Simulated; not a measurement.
# C (Fd-3m): Pt_C, q = 0

Aim: the structure, spin and electronic states of Pt_C in C (Fd-3m) with charge 0. The model is a cell of 128 host atoms with 1 C taken out and 1 Pt put in.

Calculated with an electronic-structure code; plane-wave PAW DFT, PBEsol; relaxation and single points of a defect supercell.

## Step 1: The starting structure

The cell holds 128 atoms: 127 C and 1 Pt. Cell: a = 10.052 Å, b = 10.052 Å, c = 10.052 Å, α = 60.0°, β = 60.0°, γ = 60.0°. It derives from C (space group Fd-3m). Nearest the centre at fractional (0.500, 0.500, 0.500): Pt85 at 0.00 Å, C86 at 1.54 Å, C54 at 1.54 Å, C78 at 1.54 Å, C84 at 1.54 Å, C53 at 2.51 Å, C55 at 2.51 Å, C83 at 2.51 Å.

Known beforehand: the electronic dielectric constant, 5.87, and the static one, 5.87, from a response run on this crystal (DFPT, PBEsol) at that run's own cell.

The cell's shortest repeat is 10.1 Å.

The total moment is held at 2 μB.

## Step 2: Relaxing the atoms, PBEsol

Random displacements of about 0.05 Å break the site symmetry at the start, so that the relaxation can reach a distorted minimum if there is one. Forces are taken at one point at (¼, ¼, ¼). The moment is locked at 2 μB to get this spin state; other moments, where tried, are runs of their own.

File q0_M2.relax/input.yaml:

```yaml
crystal:
  lattice:
    - [0.0, 1.77688093, 1.77688093]
    - [1.77688093, 0.0, 1.77688093]
    - [1.77688093, 1.77688093, 0.0]
  atoms:
    - { symbol: C, position: [0.0, 0.0, 0.0] }
    - { symbol: C, position: [0.25, 0.25, 0.25] }
  supercell: [4, 4, 4]
  defects: [{ substitution: { at: 84, symbol: Pt } }]
basis:
  ecutwfc: 420
  xc_grid: 2
hamiltonian:
  xc: pbesol
  pseudopotentials: { kind: paw, paw: { folder: soft_1 }, xc_functional: pbe }
kpoints:
  mp_grid: { grid: [1, 1, 1], shift: [0.25, 0.25, 0.25] }
magnetization:
  spin_polarized: true
  initial_magnetization: 2
  spin_locking: { lock_magnetization: hard }
scf:
  occupations: { method: fixed }
  max_iter: 80
output:
  forces: true
  charged_corrections: { epsilon: 5.87, static_epsilon: 5.87 }
relax:
  f_tol: 0.02
  max_steps: 80
  random_displacement: { amplitude: 0.05, seed: 2574 }
checkpoint:
  write: "../q0_M2.relax.run"
  compress: false
  write_wavefunctions: true
  write_every: 100000
```

On the command line:

```bash
dft run input.yaml --threads 4 --pin off --max-ram 7536MiB --backend cpu --events-out ev --progress --plain --runs-dir out
```

Numbers of over 12 decimals in the logs are rounded to 6 here.

What it wrote:

```text
[... repeated set-up lines and file paths are left out, and long positions are rounded to six places ...]
Engine: dft, aarch64-unknown-linux-gnu
Pseudopotentials: kind: paw
Pseudopotential: C, paw, valence charge 4, recommended cutoff 420 eV (normal), soft_1/C.paw
Pseudopotential: Pt, paw, valence charge 18, recommended cutoff 420 eV (normal), soft_1/Pt.paw
Functional definition: PBEsol
  exchange = pbesol_x
  correlation = pbesol_c
Crystal: 128 atoms, lattice volume = 718.100 Å³
Basis set: ecut = 420 eV, 14163 PW (Γ), exchange–correlation on 144×144×144 points (8 copies of the dense FFT grid, shifted against one another)
Bands: 392, of which v1, the nominal top of the filled ones, is band 263 counted from 1 (262 counted from 0)
Symmetry: 1 space group operations
k-points: 1
Non-local potential: C, projectors of the file, l = 0: 2, l = 1: 2, l = 2: 1
Non-local potential: Pt, projectors of the file, l = 0: 3, l = 1: 2, l = 2: 2, l = 3: 1
PAW form: soft (Blöchl's): semilocal exchange-correlation on the pseudo side does not see the compensation charge
PAW frozen core: C, regenerated for the run's functional, and the local potential with it (the file was generated under x = pbe(κ = 0.804, μ = 0.219515), c = pbe(β = 0.066725))
PAW frozen core: Pt, regenerated for the run's functional, and the local potential with it (the file was generated under x = pbe(κ = 0.804, μ = 0.219515), c = pbe(β = 0.066725))
PAW one-centre angular grid: C, 110 points (default); XC on 64 Gauss nodes
PAW one-centre angular grid: Pt, 590 points (default); XC on 64 Gauss nodes
Initial density: superposition of atomic densities (chi_scale 0.1, normalization cell)
Starting moments: Σ|m| = 2 μB on 128 of 128 sites
Initial wavefunctions: pseudopotential atomic-orbital guess
Functional: x = pbesol(κ = 0.804, μ = 0.123457), c = pbesol(β = 0.046)
SCF iter   1: F=—  HF=-43712.693888 eV  |F-HF|=—  |Δ(HF+E_count)|=         —  Δρ=7.33e-2 (↑7.23e-2 ↓7.33e-2)  dr2=1.13e2  dr2_m=9.61e-2  M=2.000 μB ∫|m|=2.000 μB  β_m=0.30  ethr=3.10e-3  ⟨swp⟩=4.0  Hψ=2644  notcnv=0  defer=244
preconditioner: auto → Resta (q_TF=auto, 2.590 Å⁻¹)  ε∞=4.4  [insulator: Δε(μ)=0.045 eV  Ē_g=17.181 eV  n_scr=180 (ndim 8)  ℏωp=31.5 eV  f_vac=0.000  ε∞_Penn≈4.4]
spin=Collinear: Resta preconditioning applied to the charge; magnetization (m = ρ↑ − ρ↓) channel mixes plain (no charge-response kernel on spin).
SCF iter   2: F=—  HF=-43691.913945 eV  |F-HF|=—  |Δ(HF+E_count)|=    2.08e1  Δρ=5.21e-2 (↑5.18e-2 ↓5.21e-2)  dr2=5.53e1  dr2_m=1.13e-1  M=2.000 μB ∫|m|=2.001 μB  β_m=0.64  ethr=3.10e-3  ⟨swp⟩=3.0  Hψ=1201  notcnv=0  defer=249
SCF iter   3: F=—  HF=-43671.419784 eV  |F-HF|=—  |Δ(HF+E_count)|=    2.05e1  Δρ=1.40e-2 (↑1.40e-2 ↓7.26e-3)  dr2=3.53e0  dr2_m=2.03e-1  M=2.000 μB ∫|m|=2.023 μB  β_m=0.60  ethr=3.10e-3  ⟨swp⟩=3.0  Hψ=1076  notcnv=0  defer=253
SCF iter   4: F=—  HF=-43670.834171 eV  |F-HF|=—  |Δ(HF+E_count)|=   5.86e-1  Δρ=3.59e-3 (↑3.59e-3 ↓2.79e-3)  dr2=1.79e-1  dr2_m=7.58e-3  M=2.000 μB ∫|m|=2.038 μB  β_m=0.63  ethr=6.71e-4  ⟨swp⟩=3.5  Hψ=1390  notcnv=0  defer=251
SCF iter   5: F=—  HF=-43670.881939 eV  |F-HF|=—  |Δ(HF+E_count)|=   4.78e-2  Δρ=5.03e-3 (↑5.03e-3 ↓1.41e-3)  dr2=2.26e-1  dr2_m=3.78e-2  M=2.000 μB ∫|m|=2.031 μB  β_m=0.63  ethr=3.40e-5  ⟨swp⟩=3.0  Hψ=917  notcnv=0  defer=254
SCF iter   6: F=—  HF=-43670.911282 eV  |F-HF|=—  |Δ(HF+E_count)|=   2.93e-2  Δρ=3.23e-3 (↑3.23e-3 ↓5.57e-4)  dr2=9.80e-2  dr2_m=1.57e-2  M=2.000 μB ∫|m|=2.038 μB  β_m=0.52  ethr=3.40e-5  ⟨swp⟩=3.0  Hψ=1121  notcnv=0  defer=254
SCF iter   7: F=—  HF=-43670.907282 eV  |F-HF|=—  |Δ(HF+E_count)|=   4.00e-3  Δρ=2.53e-3 (↑2.53e-3 ↓2.43e-4)  dr2=5.64e-2  dr2_m=1.01e-2  M=2.000 μB ∫|m|=2.040 μB  β_m=0.60  ethr=1.86e-5  ⟨swp⟩=2.0  Hψ=543  notcnv=0  defer=254
SCF iter   8: F=—  HF=-43670.903337 eV  |F-HF|=—  |Δ(HF+E_count)|=   3.94e-3  Δρ=1.70e-3 (↑1.70e-3 ↓8.61e-5)  dr2=2.47e-2  dr2_m=4.75e-3  M=2.000 μB ∫|m|=2.043 μB  β_m=0.80  ethr=1.07e-5  ⟨swp⟩=2.5  Hψ=805  notcnv=0  defer=251
SCF iter   9: F=—  HF=-43670.901433 eV  |F-HF|=—  |Δ(HF+E_count)|=   1.90e-3  Δρ=5.65e-4 (↑5.65e-4 ↓4.78e-5)  dr2=2.50e-3  dr2_m=5.24e-4  M=2.000 μB ∫|m|=2.045 μB  β_m=0.90  ethr=4.70e-6  ⟨swp⟩=2.5  Hψ=1068  notcnv=0  defer=249
SCF iter  10: F=—  HF=-43670.900668 eV  |F-HF|=—  |Δ(HF+E_count)|=   7.65e-4  Δρ=6.30e-4 (↑6.30e-4 ↓3.91e-5)  dr2=3.28e-3  dr2_m=6.53e-4  M=2.000 μB ∫|m|=2.048 μB  β_m=0.77  ethr=4.75e-7  ⟨swp⟩=2.0  Hψ=1311  notcnv=0  defer=247
SCF iter  11: F=—  HF=-43670.900557 eV  |F-HF|=—  |Δ(HF+E_count)|=   1.11e-4  Δρ=4.48e-4 (↑4.48e-4 ↓1.30e-5)  dr2=1.63e-3  dr2_m=3.32e-4  M=2.000 μB ∫|m|=2.046 μB  β_m=0.85  ethr=4.75e-7  ⟨swp⟩=2.0  Hψ=804  notcnv=0  defer=248
SCF iter  12: F=—  HF=-43670.900525 eV  |F-HF|=—  |Δ(HF+E_count)|=   3.20e-5  Δρ=2.68e-5 (↑2.68e-5 ↓6.51e-6)  dr2=7.46e-6  dr2_m=1.16e-6  M=2.000 μB ∫|m|=2.047 μB  β_m=0.79  ethr=1.90e-9  ⟨swp⟩=3.0  Hψ=2301  notcnv=0
SCF iter  13: F=—  HF=-43670.900525 eV  |F-HF|=—  |Δ(HF+E_count)|=   1.44e-8  Δρ=4.19e-5 (↑4.19e-5 ↓1.99e-6)  dr2=1.55e-5  dr2_m=2.90e-6  M=2.000 μB ∫|m|=2.047 μB  β_m=0.77  ethr=1.42e-9  ⟨swp⟩=3.0  Hψ=1518  notcnv=0
SCF iter  14: F=—  HF=-43670.900524 eV  |F-HF|=—  |Δ(HF+E_count)|=   4.88e-7  Δρ=1.21e-5 (↑1.21e-5 ↓7.63e-7)  dr2=1.28e-6  dr2_m=2.44e-7  M=2.000 μB ∫|m|=2.047 μB  β_m=0.84  ethr=1.42e-9  ⟨swp⟩=2.0  Hψ=2092  notcnv=0
SCF iter  15: F=—  HF=-43670.900524 eV  |F-HF|=—  |Δ(HF+E_count)|=   4.04e-8  Δρ=6.16e-6 (↑6.16e-6 ↓2.80e-7)  dr2=3.06e-7  dr2_m=6.35e-8  M=2.000 μB ∫|m|=2.047 μB  β_m=0.74  ethr=2.43e-10  ⟨swp⟩=2.0  Hψ=1318  notcnv=0
SCF iter  16: F=-43670.900524 eV  HF=-43670.900524 eV  |F-HF|=4.66e-10  |Δ(HF+E_count)|=   9.34e-9  Δρ=2.10e-7 (↑2.02e-7 ↓2.10e-7)  dr2=7.76e-10  dr2_m=1.25e-10  M=2.000 μB ∫|m|=2.047 μB  ethr=5.81e-11  ⟨swp⟩=2.0  Hψ=798  notcnv=0
SCF 1 converged in 16 iterations: F = -43670.900524 eV  dr2 = 7.76e-10
  greatest PAW one-centre occupation: 1.026 electrons in one spin orbital (limit 2), on the Pt atom at site 84 (counted from 0), in its partial waves of l = 1
relax step   1: F+E_penalty+E_count = -43670.90052422 eV  Δ(F+E_penalty+E_count) = +0.000e0 eV  max|allowed force component| = 2.241e1 eV/Å  Δτ_max = 0.0000 Å  (16 SCF iters, dr2 threshold 1.00e-5 eV, accepted)
[... the SCF cycles and remarks between the steps are left out from here to the last step ...]
relax step   2: F+E_penalty+E_count = -43690.06754679 eV  Δ(F+E_penalty+E_count) = -1.917e1 eV  max|allowed force component| = 8.177e0 eV/Å  Δτ_max = 0.1949 Å  (7 SCF iters, dr2 threshold 1.00e-4 eV, accepted)
[...]
relax step  14: F+E_penalty+E_count = -43695.68939137 eV  Δ(F+E_penalty+E_count) = -5.641e-6 eV  max|allowed force component| = 5.053e-3 eV/Å  Δτ_max = 0.0011 Å  (6 SCF iters, accepted)
relax step  15: F+E_penalty+E_count = -43695.68940967 eV  Δ(F+E_penalty+E_count) = -1.830e-5 eV  max|allowed force component| = 1.171e-2 eV/Å  Δτ_max = 0.0033 Å  (7 SCF iters, accepted)
relax step  16: F+E_penalty+E_count = -43695.41786322 eV  Δ(F+E_penalty+E_count) = +2.715e-1 eV  max|allowed force component| = 1.545e0 eV/Å  Δτ_max = 0.1412 Å  (9 SCF iters, rejected (line search))
relax step  17: F+E_penalty+E_count = -43695.68941421 eV  Δ(F+E_penalty+E_count) = -4.532e-6 eV  max|allowed force component| = 1.086e-2 eV/Å  Δτ_max = 0.0002 Å  (10 SCF iters, accepted)
relax step  18: F+E_penalty+E_count = -43695.68950007 eV  Δ(F+E_penalty+E_count) = -8.586e-5 eV  max|allowed force component| = 2.026e-2 eV/Å  Δτ_max = 0.0066 Å  (7 SCF iters, accepted)
relax step  19: F+E_penalty+E_count = -43695.68953909 eV  Δ(F+E_penalty+E_count) = -3.903e-5 eV  max|allowed force component| = 2.115e-2 eV/Å  Δτ_max = 0.0023 Å  (6 SCF iters, accepted)
relax step  20: F+E_penalty+E_count = -43695.68885962 eV  Δ(F+E_penalty+E_count) = +6.795e-4 eV  max|allowed force component| = 1.229e-1 eV/Å  Δτ_max = 0.0240 Å  (8 SCF iters, dr2 threshold 4.47e-7 eV, rejected (line search))
relax step  21: F+E_penalty+E_count = -43695.68961677 eV  Δ(F+E_penalty+E_count) = -7.767e-5 eV  max|allowed force component| = 3.134e-2 eV/Å  Δτ_max = 0.0052 Å  (9 SCF iters, accepted)
relax step  22: F+E_penalty+E_count = -43695.68979072 eV  Δ(F+E_penalty+E_count) = -1.740e-4 eV  max|allowed force component| = 2.317e-2 eV/Å  Δτ_max = 0.0051 Å  (6 SCF iters, dr2 threshold 9.82e-7 eV, accepted)
relax step  23: F+E_penalty+E_count = -43695.68747832 eV  Δ(F+E_penalty+E_count) = +2.312e-3 eV  max|allowed force component| = 1.636e-1 eV/Å  Δτ_max = 0.0265 Å  (8 SCF iters, rejected (line search))
relax step  24: F+E_penalty+E_count = -43695.68989489 eV  Δ(F+E_penalty+E_count) = -1.042e-4 eV  max|allowed force component| = 1.763e-2 eV/Å  Δτ_max = 0.0022 Å  (9 SCF iters, accepted)
relax step  25: F+E_penalty+E_count = -43695.69006339 eV  Δ(F+E_penalty+E_count) = -1.685e-4 eV  max|allowed force component| = 3.050e-2 eV/Å  Δτ_max = 0.0076 Å  (7 SCF iters, accepted)
relax step  26: F+E_penalty+E_count = -43695.69015033 eV  Δ(F+E_penalty+E_count) = -8.695e-5 eV  max|allowed force component| = 3.208e-2 eV/Å  Δτ_max = 0.0053 Å  (6 SCF iters, dr2 threshold 5.38e-7 eV, accepted)
relax step  27: F+E_penalty+E_count = -43695.69028527 eV  Δ(F+E_penalty+E_count) = -1.349e-4 eV  max|allowed force component| = 2.776e-2 eV/Å  Δτ_max = 0.0037 Å  (6 SCF iters, dr2 threshold 1.03e-6 eV, accepted)
relax step  28: F+E_penalty+E_count = -43695.69035277 eV  Δ(F+E_penalty+E_count) = -6.751e-5 eV  max|allowed force component| = 2.472e-2 eV/Å  Δτ_max = 0.0035 Å  (6 SCF iters, dr2 threshold 5.77e-7 eV, accepted)
relax step  29: F+E_penalty+E_count = -43695.69039226 eV  Δ(F+E_penalty+E_count) = -3.948e-5 eV  max|allowed force component| = 8.096e-3 eV/Å  Δτ_max = 0.0031 Å  (6 SCF iters, dr2 threshold 4.57e-7 eV, accepted)
iter 1 solved again at ethr=1.00e-12 eV; its pass at ethr=3.10e-3 eV (dr2=4.20e-9 eV) is discarded
SCF iter   1: F=—  HF=-43695.690392 eV  |F-HF|=—  |Δ(HF+E_count)|=         —  Δρ=6.13e-7 (↑5.45e-7 ↓6.13e-7)  dr2=4.17e-9  dr2_m=9.41e-10  M=2.000 μB ∫|m|=2.109 μB  β_m=0.30  ethr=1.00e-12  ⟨swp⟩=3.0  Hψ=2407  notcnv=0  defer=242
SCF iter   2: F=-43695.690392 eV  HF=-43695.690392 eV  |F-HF|=7.28e-11  |Δ(HF+E_count)|=  7.28e-12  Δρ=4.47e-7 (↑4.23e-7 ↓4.47e-7)  dr2=1.69e-9  dr2_m=5.88e-10  M=2.000 μB ∫|m|=2.109 μB  ethr=1.00e-12  ⟨swp⟩=2.0  Hψ=1056  notcnv=0
SCF 30 converged in 2 iterations: F = -43695.690392 eV  dr2 = 1.69e-9
relax step  30: F+E_penalty+E_count = -43695.69039226 eV  Δ(F+E_penalty+E_count) = -1.266e-9 eV  max|allowed force component| = 8.083e-3 eV/Å  Δτ_max = 0.0000 Å  (2 SCF iters, accepted)
NSCF: frozen V_eff on 1 k-points
the band table was solved once a step of the walk had ended and its energy, with any forces and stress, was formed, with the checks that follow a solve (3565 applications of the Hamiltonian). They found nothing against the state; [...]
SCF converged after 2 iterations
Magnetization: 2.0000 μB (264.0000 up, 262.0000 down)
Absolute magnetization: 2.1111 μB (∫|ρ↑−ρ↓|, with the PAW one-centre terms)
Spin contamination: 0.0023 ħ² per cell (⟨S²⟩ above its minimum at these occupations)
Per-site moments (μB) at R_I (Å): [(-7.065911418974501e-5, 0.634245), (0.000512133, 0.633885), (4.6237042160760924e-5, 0.633518), [... 125 left out ...]
Free energy (F): -43695.690392 eV
Harris-Foulkes:  -43695.690392 eV  (|F-HF|=7.28e-11)
Internal energy: -43695.690392 eV  (E = F + TS)
E sigma→0 (E₀):  -43695.690392 eV
Fermi energy:    16.614946 (↑ 16.614946, ↓ 13.608860) eV
--- Per-component energies (eV) ---
  E_band       = 2162.226973
  E_kinetic    = 12101.720432
  E_local      = -9357.708627  (includes V_loc(G=0)·N_el)
  E_nonlocal   = 3135.764235
  E_hartree    = 2684.002345
  E_xc         = -6275.370548
  E_vxc        = -7760.460403  (∫ρ·V_xc dr)
  E_paw        = -21557.258086  (= ΣΔE_a)
  E_vpaw       = -1325.097382  (= ΣTr[D̂ρ^β])
  E_aug_tail   = 0.003669  (compensation charges beyond the density's cutoff)
  E_ewald      = -24429.810606
  E_core_change = 2.966793  (= ΣΔE_core)
  E_smearing   = -0.000000  (= −TS)
  E_closure    = 0.000000  (closes the sum)
  Σ components = -43695.690392   (vs F -43695.690392, Δ=0.00e0)
--- Forces (eV/Å), atoms counted from 1 ---
  atom   1  C     -0.00008532    -0.00021098     0.00047664
  atom   2  C     -0.00043815     0.00049809     0.00098147
  [... 50 atoms left out ...]
  atom  53  C      0.00488166    -0.00040263    -0.00498956
  atom  54  C     -0.00477687    -0.00327985     0.00808214
  atom  55  C      0.00360519    -0.00524902    -0.00608434
  [... 5 atoms left out ...]
  atom  61  C     -0.00070393     0.00145245    -0.00540324
  [... 16 atoms left out ...]
  atom  78  C     -0.00570076    -0.00139218    -0.00428194
  atom  79  C      0.00491788    -0.00179932    -0.00035826
  [... 4 atoms left out ...]
  atom  84  C      0.00190809    -0.00335021    -0.00092324
  atom  85  Pt    -0.00798666     0.00287018     0.00131654
  atom  86  C      0.00333416     0.00035435     0.00076966
  atom  87  C      0.00232713     0.00193454     0.00120441
  [... 41 atoms left out ...]
  max |Σ_I F_I| component: 5.32e-5 eV/Å
--- Band table (eV) ---
  k-point 0 ↑: bands = ["-84.6727", "-39.1393", "-39.0980", "-38.9561", [... 384 left out ...] "24.8512", "24.8524", "24.8927", "24.8994"]
  k-point 0 ↓: bands = ["-84.4459", "-38.9472", "-38.8633", "-38.6083", [... 384 left out ...] "24.8676", "24.8740", "24.9111", "24.9364"]
--- Relaxed structure (30 steps of the walk, 26 accepted, 0 SCFs on fresh bases) ---
  F+E_penalty+E_count = -43695.69039226 eV   max|allowed force component| = 8.083e-3 eV/Å
  atoms:
    - { symbol: C, position: [0.000417, -9.171629150861658e-5, -0.000510] }
    - { symbol: C, position: [0.063009, 0.062421, 0.062007] }
    [... 50 atoms left out ...]
    - { symbol: C, position: [0.242441, 0.501267, 0.500915] }
    - { symbol: C, position: [0.267797, 0.576971, 0.576979] }
    - { symbol: C, position: [0.242425, 0.501340, 0.755181] }
    [... 5 atoms left out ...]
    - { symbol: C, position: [0.242555, 0.755437, 0.500965] }
    [... 16 atoms left out ...]
    - { symbol: C, position: [0.576136, 0.278451, 0.569575] }
    - { symbol: C, position: [0.501274, 0.245655, 0.751995] }
    [... 4 atoms left out ...]
    - { symbol: C, position: [0.576593, 0.570038, 0.277407] }
    - { symbol: Pt, position: [0.495314, 0.504662, 0.503659] }
    - { symbol: C, position: [0.577951, 0.576873, 0.576493] }
    - { symbol: C, position: [0.501610, 0.501752, 0.754716] }
    [... 41 atoms left out ...]
```

Wall time 19 min (4 threads of Arm Neoverse V1, shared host); peak memory 3.4 GiB; 73 min of CPU time.

Step by step (22 of 30):

```csv
step,energy less that of the first step (eV),largest force component (eV/Å)
1,0.0000,22.4127
2,-19.1670,8.1766
4,-24.7278,0.7150
5,-24.0081,3.0605
7,-24.7881,0.0679
8,-24.7886,0.0433
9,-24.7889,0.0064
11,-24.7889,0.0033
12,-24.7889,0.0028
13,-24.7889,0.0025
15,-24.7889,0.0117
16,-24.5173,1.5445
18,-24.7890,0.0203
19,-24.7890,0.0212
20,-24.7883,0.1229
22,-24.7893,0.0232
23,-24.7870,0.1636
24,-24.7894,0.0176
26,-24.7896,0.0321
27,-24.7898,0.0278
29,-24.7899,0.0081
30,-24.7899,0.0081
```

Relaxation steps 5, 16, 20, 23 were tried and not accepted.

The atoms that moved most (Å, from the sites as typed, ahead of the random displacement, the mean shift of all atoms taken out):

```csv
atom,dx,dy,dz,length
C54,0.208,-0.215,-0.218,0.370
C86,0.204,0.210,0.209,0.359
C84,-0.194,-0.149,0.151,0.287
C78,-0.190,0.147,-0.148,0.282
C93,0.048,0.021,0.046,0.070
C55,0.049,-0.017,-0.047,0.070
C87,0.048,0.045,0.021,0.069
C53,0.018,-0.047,-0.048,0.069
```

The largest force component ends at 0.0081 eV/Å, within the tolerance of 0.02 eV/Å. The energy fell by 24.79 eV, counted from the randomly displaced start.

Neighbours of Pt85 at the end:

```csv
atom,distance (Å)
C78,1.858
C84,1.859
C54,1.868
C86,1.870
C61,2.531
C55,2.535
C93,2.539
C87,2.541
C91,2.546
C79,2.551
C53,2.573
C117,2.583
```

(Part 1 of 2 ends here.)

[Logs are printed without paths, hosts, clocks, repeated set-up lines and the standing remarks that a program may print on its own settings, such as how far it seeks lower states.]

[Hosts, paths, dates, database ids (printed as entryN), source tags and the programs' standing remarks are cut or masked in the printed files.]

[A defect's name tells the site on which it was built; relaxed atoms can leave that site.]

[For some hosts the program warned that the k-mesh of the response run may be too coarse for force constants and the static dielectric constant; such warnings are not shown here.]
